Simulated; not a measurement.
# Quasiparticle gap of Mg2Ge (Fm-3m), part 2 of 2

How far does one-shot GW move the HSE06 gap of Mg2Ge (Fm-3m)?

HSE06, then G0W0 on it, plane waves, PAW. Known limits of the many-body steps: finite bands, screening cutoff and k mesh; no spin-orbit coupling in G0W0.

So far. Step 2 (HSE06 levels on the mesh and at listed points): Over mesh and listed points the gap is 0.521 eV, from k = Γ to k = (0.500, 0.000, 0.500). The least direct gap found is 1.756 eV, at k = Γ.

The database entry behind the starting cell differs from later determinations by our own check (0.1 to 0.3 % short, probably kX units), so it need not match the best structure at ambient conditions.

In doubt: masses and optical values from hybrid runs of this build are listed as unsure (step 3), which bears on the screening that GW takes from such a start.

**3. The quasiparticle correction**

G0W0 replaces the xc potential by a self-energy built once from the orbitals of the start. Levels are corrected in the window of bands that the input names, at points of the mesh.

This step: G0W0 on HSE06, plane waves, PAW; PAW set soft_1.

Contents of input.yaml:

```yaml
crystal:
  lattice:
    - [0.0, 3.189, 3.189]
    - [3.189, 0.0, 3.189]
    - [3.189, 3.189, 0.0]
  atoms:
    - { symbol: Mg, position: [0.25, 0.25, 0.25] }
    - { symbol: Mg, position: [0.75, 0.75, 0.75] }
    - { symbol: Ge, position: [0.0, 0.0, 0.0] }
kpoints:
  mp_grid: { grid: [4, 4, 4] }
hamiltonian:
  xc: hse06
  pseudopotentials: { kind: paw, paw: { folder: soft_1 } }
scf:
  occupations: { method: fixed }
gw:
  n_empty_bands: 193
  ecut_chi: 120
  qp_bands: [v2, c2]
  qp_kpoints: band_edges
  screening: { model: contour_deformation }
```

Run with:

```console
$ dft run input.yaml --threads 24 --pin off --max-ram 82944MiB --backend cuda --events-out ev --progress --plain --runs-dir out --devices 1 --max-vram 78GiB
```

Numbers of over 12 decimals in the logs are rounded to 6 here.

The log of the run:

```text
GPUs: using 1 of 1 available (devices: 1).
[...]
Crystal: 3 atoms, lattice volume = 64.862 Å³
Basis set: ecut = 420 eV, 1243 PW (Γ)
Bands: 21, of which v1, the nominal top of the filled ones, is band 17 counted from 1 (16 counted from 0)
Symmetry: 48 space group operations
[...]
k-points: 8 of 64
[...]
SCF iter   1: F=—  HF=-8143.251011 eV  |F-HF|=—  |Δ(HF+E_count)|=         —  Δρ=3.45e-2  dr2=6.41e-1  ethr=1.00e-1  ⟨swp⟩=6.6  Hψ=513  notcnv=0
[...]
SCF iter   2: F=—  HF=-8143.212585 eV  |F-HF|=—  |Δ(HF+E_count)|=   3.84e-2  Δρ=1.40e-2  dr2=9.55e-2  ethr=1.89e-3  ⟨swp⟩=4.1  Hψ=491  notcnv=0  defer=2
[...]
SCF iter   6: F=-8143.238148 eV  HF=-8143.238148 eV  |F-HF|=2.87e-7  |Δ(HF+E_count)|=   1.52e-5  Δρ=3.07e-5  dr2=5.14e-7  ethr=1.31e-7  ⟨swp⟩=3.0  Hψ=467  notcnv=0
SCF 1 stopped early in 6 iterations: F = -8143.238148 eV  dr2 = 5.14e-7
[...]
Frozen-core exchange: fock
SCF iter   1: F=—  HF=-8144.832812 eV  |F-HF|=—  |Δ(HF+E_count)|=         —  Δρ=6.22e-3  dr2=1.16e-2  ethr=1.51e-8  ⟨swp⟩=7.8  Hψ=991  notcnv=0
[...]
SCF iter   2: F=—  HF=-8144.819635 eV  |F-HF|=—  |Δ(HF+E_count)|=   1.32e-2  Δρ=8.99e-4  dr2=8.70e-4  ethr=1.51e-8  ⟨swp⟩=5.4  Hψ=798  notcnv=0
[...]
hybrid outer 1: dexx = +6.797e-3 eV, tail = 5.90e-5 eV
[...]
SCF 3 converged in 2 iterations: F = -8144.825833 eV  dr2 = 8.28e-8
[...]
E_local      = -5705.006914  (includes V_loc(G=0)·N_el)
  E_nonlocal   = 605.630721
  E_hartree    = 2265.859018
  E_xc         = -101.725545
  E_vxc        = -108.325508  (∫ρ·V_xc dr)
  E_exx        = -156.848371  (= α·E_x^exact, valence–valence)
  E_paw        = -2482.652290  (= ΣΔE_a)
  E_vpaw       = -200.674113  (= ΣTr[D̂ρ^β])
  E_aug_tail   = -0.000317  (compensation charges beyond the density's cutoff)
  E_ewald      = -2802.530551
  E_core_change = -0.435129  (= ΣΔE_core)
  E_smearing   = -0.000000  (= −TS)
  E_closure    = -0.000000  (closes the sum)
  Σ components = -8144.825833   (vs F -8144.825833, Δ=0.00e0)
--- Band table (eV; the first three rows and the last of 8) ---
  k-point 0: bands = [... 13 lower, -4.1823, 6.6384, 6.6384, 6.6384, 8.3947, 10.0276]
  k-point 1: bands = [... 13 lower, -3.6165, 3.3953, 6.1550, 6.1550, 8.6686, 10.4886]
  k-point 2: bands = [... 13 lower, -2.7481, 1.2621, 5.8285, 5.8285, 8.2578, 9.9459]
  k-point 7: bands = [... 13 lower, -2.1719, 2.6018, 2.6018, 3.6908, 9.9252, 11.0805]
  guard bands above this table: 2 of the run's 21 bands. The solve was not asked for them (output.publish_guard_bands: true or output.eigenvalues: true publishes all)
--- G₀W₀: contour deformation, 8 samples at zero and on the imaginary axis and 2 off it, 64 q-points, 193 empty bands' worth ---
  eigenvalues of the whole cell's RPA ε∞ on this k-mesh (on a slab, of 1 + 4πα/V) = 20.6094, 20.6094, 20.6094; static W/v taken at q = 0 is 0.048522
  bands read: the sum over 210 bands ends inside a degenerate multiplet in 1 slot, whose members it reads at an even weight; the widest, k=0: bands 209 to 211 (counted from 1) at 2/3 each
  gw.qp_kpoints: band_edges: 6 of 8 stored k-points solved, in 1 pass; an edge of the gap read off the rows below is read off those points alone
    valence top: of the k-points left out ik 5 came nearest to being solved in a further pass, in band 17 (counted from 1, as in the quasiparticle table): it holds the edge there only if its correction is more favourable than any solved in that band by at least 0.832 eV; those differ by 0.075 eV
    conduction bottom: of the k-points left out ik 5 came nearest to being solved in a further pass, in band 18 (counted from 1, as in the quasiparticle table): it holds the edge there only if its correction is more favourable than any solved in that band by at least 1.838 eV; those differ by 0.095 eV
    ik  band        ε_KS         Σx   Σc(E_QP)       V_xc       Z   E_QP_lin       E_QP  E_QP is
     0    16      6.6384   -13.1188     0.7855   -12.0510  0.7766     6.3553     6.3561  root
     0    17      6.6384   -13.1188     0.7855   -12.0510  0.7766     6.3553     6.3561  root
     0    18      8.3947    -7.6516    -3.9054   -11.4839  0.7829     8.3217     8.3216  root
     0    19     10.0276    -6.0772    -3.8897    -9.7955  0.7703     9.8567     9.8563  root
     1    16      6.1550   -13.0832     0.9001   -11.9164  0.7729     5.8875     5.8883  root
     1    17      6.1550   -13.0832     0.9001   -11.9164  0.7729     5.8875     5.8883  root
     1    18      8.6686    -7.0395    -3.8199   -10.7573  0.7794     8.5666     8.5664  root
     1    19     10.4886    -5.6220    -4.0464    -9.4581  0.7674    10.2788    10.2783  root
     2    16      5.8285   -13.2142     1.0386   -11.9169  0.7696     5.5690     5.5698  root
     2    17      5.8285   -13.2142     1.0386   -11.9169  0.7696     5.5690     5.5698  root
     2    18      8.2578    -7.2712    -3.7347   -10.9199  0.7820     8.1719     8.1717  root
     2    19      9.9459    -5.1768    -3.9383    -8.9118  0.7702     9.7432     9.7426  root
     3    16      5.2214   -12.9305     1.1906   -11.5012  0.7635     4.9820     4.9827  root
     3    17      5.2214   -12.9305     1.1906   -11.5012  0.7635     4.9820     4.9827  root
     3    18      8.5349    -6.3380    -3.6744    -9.8815  0.7794     8.4041     8.4038  root
     3    19      8.8842    -4.9165    -3.7908    -8.4969  0.7782     8.6745     8.6739  root
     4    16      3.7391   -12.9067     1.5757   -11.1724  0.7436     3.5802     3.5806  root
     4    17      4.9705   -13.0401     1.2950   -11.5154  0.7606     4.7401     4.7408  root
     4    18      8.1311    -5.4627    -3.6198    -8.9193  0.7836     7.9683     7.9680  root
     4    19     10.5745    -5.8860    -4.1251    -9.7737  0.7639    10.3377    10.3371  root
     6    16      4.4072   -13.1342     1.5276   -11.3997  0.7530     4.1998     4.2004  root
     6    17      4.4072   -13.1342     1.5276   -11.3997  0.7530     4.1998     4.2004  root
     6    18      7.1597    -4.9365    -3.3896    -8.1581  0.7892     6.9920     6.9917  root
     6    19      7.6639    -6.4883    -3.4889    -9.8672  0.7836     7.5540     7.5538  root
```

Wall time 6.9 s (1 × NVIDIA GB200 (shared by 2 runs) with 24 threads of Arm Neoverse V2, shared host); peak memory 1.3 GiB; 24 s of CPU time.

Numbers from this step:

```
bands summed                                    : 210
RPA ε∞ on this mesh (eigenvalues)               : 20.61, 20.61, 20.61
plane waves in the screening matrix             : 181
q-points in the mesh                            : 64
G0W0 gap over the corrected points              : 0.6356 eV
k of the valence top                            : 0, 0, 0
k of the conduction bottom                      : 0, -0.5, -0.5
starting gap on the mesh                        : 0.5213 eV
Z at the valence top                            : 0.7766
Z at the conduction bottom                      : 0.7892
least direct G0W0 gap over the corrected points : 1.965 eV
```

Over 6 of 8 irreducible mesh points the G0W0 gap is 0.636 eV, from k = Γ to k = (0.000, -0.500, -0.500). The HSE06 gap of this run on the mesh is 0.521 eV. The two states that bound the G0W0 gap lie that far apart at the start, so the correction of the gap is 0.636 − 0.521 = +0.115 eV.

Labels follow the order of the start: v1 is the top filled band, c1 the lowest empty one; levels that stay degenerate share a row, the window can cut a multiplet, doubted levels are not marked in this list, bands outside the window were not corrected, and the list may be a part of the corrected levels. Levels before and after the correction, in eV, zero at the valence-band top of each column:

```
       conduction bottom  valence top
HSE06               0.52         0.00
 G0W0               0.64         0.00
```

```
                     level  occupation  energy (eV)
HSE06              Γ v2-v1           2        0.000
HSE06                 Γ c1           0        1.756
HSE06                 Γ c2           0        3.389
HSE06  (0 -0.5 -0.5) v2-v1           2       -2.231
HSE06     (0 -0.5 -0.5) c1           0        0.521
HSE06     (0 -0.5 -0.5) c2           0        1.026
 G0W0              Γ v2-v1           2        0.000
 G0W0                 Γ c1           0        1.965
 G0W0                 Γ c2           0        3.500
 G0W0  (0 -0.5 -0.5) v2-v1           2       -2.156
 G0W0     (0 -0.5 -0.5) c1           0        0.636
 G0W0     (0 -0.5 -0.5) c2           0        1.198
```

The parts of the quasiparticle energy for the two states that bound the G0W0 gap, in eV on the run's own scale (QP = start + Σx + Σc − Vxc, with Σc at the quasiparticle energy):

```
             edge                        k  band  start       Σx      Σc      Vxc      Z     QP
      valence top                        Γ    16  6.638  −13.119   0.785  −12.051  0.777  6.356
conduction bottom  (0.000, -0.500, -0.500)    18  7.160   −4.936  −3.390   −8.158  0.789  6.992
```

For a hybrid start, Vxc holds its share of exact exchange.

**4. The runs together**

Each gap is the least one over the points named; times are wall times on shared hosts, not benchmarks. A G0W0 time includes the run's own self-consistent start. Runs with listed points see these and the mesh alone, so an edge that moves elsewhere is missed. Symmetry makes (0.500, 0.000, 0.500) and (0.000, -0.500, -0.500) one point.

```
     level   mesh       files, cutoff  bands summed, screening                          points  gap (eV)  valence top        conduction bottom  least direct gap (eV)   time
     HSE06  4×4×4  soft_1 PAW, 420 eV                        -          mesh and listed points     0.521            Γ    (0.500, 0.000, 0.500)                  1.756  3.7 s
G0W0@HSE06  4×4×4  soft_1 PAW, 420 eV              210, 120 eV  6 of 8 irreducible mesh points     0.636            Γ  (0.000, -0.500, -0.500)                  1.965  6.9 s
```

**5. Summary of results**

| Quantity | Value |
| --- | --- |
| HSE06 gap over mesh and listed points | 0.521 eV, from k = Γ to k = (0.500, 0.000, 0.500) |
| G0W0@HSE06 gap over 6 of 8 irreducible mesh points | 0.636 eV, from k = Γ to k = (0.000, -0.500, -0.500) |
| GW settings | 4×4×4 mesh, 193 empty bands, screening to 120 eV, PAW set soft_1 files |
| known limits | finite bands, screening cutoff and k mesh; no spin-orbit coupling in G0W0 |

In words: Over 6 of 8 irreducible mesh points the G0W0 gap is 0.636 eV, from k = Γ to k = (0.000, -0.500, -0.500). The HSE06 gap of this run on the mesh is 0.521 eV. The two states that bound the G0W0 gap lie that far apart at the start, so the correction of the gap is 0.636 − 0.521 = +0.115 eV. The valence state moves by 6.356 − 6.638 = −0.282 eV and the conduction state by 6.992 − 7.160 = −0.168 eV, on the run's own scale; how far single levels stand from their limit in bands is not shown. Both edges that HSE06 shows over mesh and listed points lie at k points where levels were corrected. Levels at other points were not corrected, so a lower G0W0 gap elsewhere in the zone is not ruled out. No second run with other bands and screening cutoff is shown, so the distance to the basis limit is not known. On another start, G0W0@PBE runs of this series (4×4×4 mesh, soft_1 PAW; not shown as steps) give 0.289 eV with 85 bands and 60 eV, 0.456 eV with 210 bands and 120 eV and 0.519 eV with 433 bands and 200 eV. G0W0 on other starts in this series, not shown as steps and not all at these settings: 0.456 eV on PBE (4×4×4, soft_1 PAW, 210 bands, 120 eV) and 0.783 eV on PBE0 (4×4×4, soft_1 PAW, 210 bands, 120 eV). Two runs of this series at another level, not shown as steps, test spin-orbit coupling. PBE+SOC against PBE: 0.076 − 0.139 = −0.063 eV, with the same mesh, set of files (read in its fully relativistic form for the spin-orbit run) and cutoff, and both edges at the same k points. The spin-orbit run sees mesh and listed points alone, so its gap is an upper bound: the coupling can move an edge off these points, and the change over the zone, its sign included where it is small, is not known. The order of the bands was not checked, so with a gap cut this far they may have crossed. What spin-orbit coupling does to the G0W0 levels was not computed, so no sum with the G0W0 gap is formed. The G0W0 runs are scalar-relativistic. No pair of G0W0 runs that differ in the mesh alone is shown (4×4×4 is a supercell whose nearest images lie 18 Å apart), so the error from the mesh is not known here. G0W0 is shown with one set of atomic data (soft_1 PAW), so the error from the files is not known here.

[Paths, hosts, dates, memory and timing lines, banners, echoed tables and standing remarks are left out of the program output.]

[Logs are printed without paths, hosts, clocks, repeated set-up lines and the standing remarks that a program may print on its own settings, such as how far it seeks lower states.]

[Runs of the session that timed out or met a known fault of the program may be left out.]

[Cells called generated may have been cut or substituted from an entry of the Crystallography Open Database or the Materials Project.]

[Hosts, paths, dates, database ids (printed as entryN), source tags and the programs' standing remarks are cut or masked in the printed files.]

[Where an RPA ε∞ is given, it is that of the G0W0 mesh and is not shown converged in it. Names of k-points follow the symmetry that the program found, which can be lower than the space group named. Band edges on a path are those of the sampled points; other points can move an edge, and change direct to indirect where valleys lie close.]

[Hybrid gaps are those of their k-mesh and are not shown converged in it.]
